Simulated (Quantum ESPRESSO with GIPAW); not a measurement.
# From a shielding tensor to span, skew and asymmetry: 1H in LiBH4

A GIPAW calculation (PBEsol, plane-wave PAW, Quantum ESPRESSO with GIPAW in a patched development version; no macroscopic shape term) gives this shielding tensor, in ppm and Cartesian axes, for one H site of LiBH4 (atom 11; bound to B; site symmetry m):

```
     21.263        0.000        0.000
      0.000       22.897       -0.917
      0.000       -2.099       25.388
```

The cell is the Ama2 form of a database entry, atoms relaxed, static and at 0 K.

Reference lines, from the same functional and files: 1H: δ = (29.62 − σ) / 1.196, zero at TMS, fitted to 10 measured values, from Ca(BH4)2, Ca(OH)2, CsH2PO4, LiH, MgH2, NaH, NaOH and NH4H2PO4, with a scatter of 0.63 ppm r.m.s. (this compound left out), with σ taken with the shape term of a sphere (6.4 ppm here). Kinds of site that fitted badly were split off after the misses were seen, so the scatter is that of the points kept.

**Task.** Find the isotropic shielding, the principal values, span and skew, and the reduced anisotropy and asymmetry, and turn them into shifts.

1. The isotropic value is a third of the trace: (21.263 + 22.897 + 25.388) / 3 = 23.18 ppm.

2. Line positions depend to first order on the symmetric part alone, (σ + σᵀ)/2. The antisymmetric part, at most 0.59 ppm here, drops out. Less the isotropic value, the symmetric part is

```
     -1.920        0.000        0.000
      0.000       -0.286       -1.508
      0.000       -1.508        2.205
```

3. For this traceless matrix D, let p = tr(D²)/6 = 2.196 and q = det(D)/2 = 2.787. With φ = arccos(q / p^(3/2)) / 3 = 10.36°, the eigenvalues are 2√p cos(φ + 120°·m): 2.92, -1.00 and -1.92. So σ11 = 21.26, σ22 = 22.19 and σ33 = 26.10 ppm.

4. Span Ω = σ33 − σ11 = 4.84 ppm. Skew κ = 3(σ_iso − σ22)/Ω = 0.62.

5. In the Haeberlen order, zz is the value farthest from σ_iso (26.10), yy the nearest (22.19). The reduced anisotropy is σ_zz − σ_iso = 2.92 ppm and η = (σ_yy − σ_xx)/(σ_zz − σ_iso) = 0.32.

6. On the shift scale δ = (29.62 − σ − 6.39) / 1.196: δ_iso = 0.04 ppm, δ11 = 1.64, δ22 = 0.87, δ33 = -2.40 ppm. From the shielding alone, a static powder pattern of a rigid site has its edges at δ11 and δ33 and its peak at δ22; dipolar couplings among these abundant spins would blur it. The line's scatter, 0.63 ppm, is the least error to expect on δ_iso. The slope was fitted to isotropic values, so its use on principal values is an assumption. The sphere's term is a rough estimate taken as isotropic; its anisotropy can move the principal values by a few ppm, most in hexagonal and trigonal cells, where this build's susceptibility is unreliable.

Measured cost of this study's runs, whether or not they are used above (PBEsol, LiBH4, 12 atoms, k-mesh 3×5×5, cutoff 55 Ry), all on 4 MPI ranks of Arm Neoverse V1, shared host:

| program | run | wall time |
| --- | --- | --- |
| Quantum ESPRESSO's pw.x | SCF | 8.8 s |
| Quantum ESPRESSO's gipaw.x | NMR shieldings | 88 s |

Each time is that of one step. Some steps read the files of earlier runs, which need not all be listed here.

[Banner, clock, file and message-heading lines were taken out of the pw.x and gipaw.x logs.]

[Logs are printed without paths, hosts, clocks, repeated set-up lines and the standing remarks that a program may print on its own settings, such as how far it seeks lower states.]

[Hosts, paths, dates, database ids (printed as entryN), source tags and the programs' standing remarks are cut or masked in the printed files.]

[This study's Quantum ESPRESSO runs used a patched development version (8.0dev).]
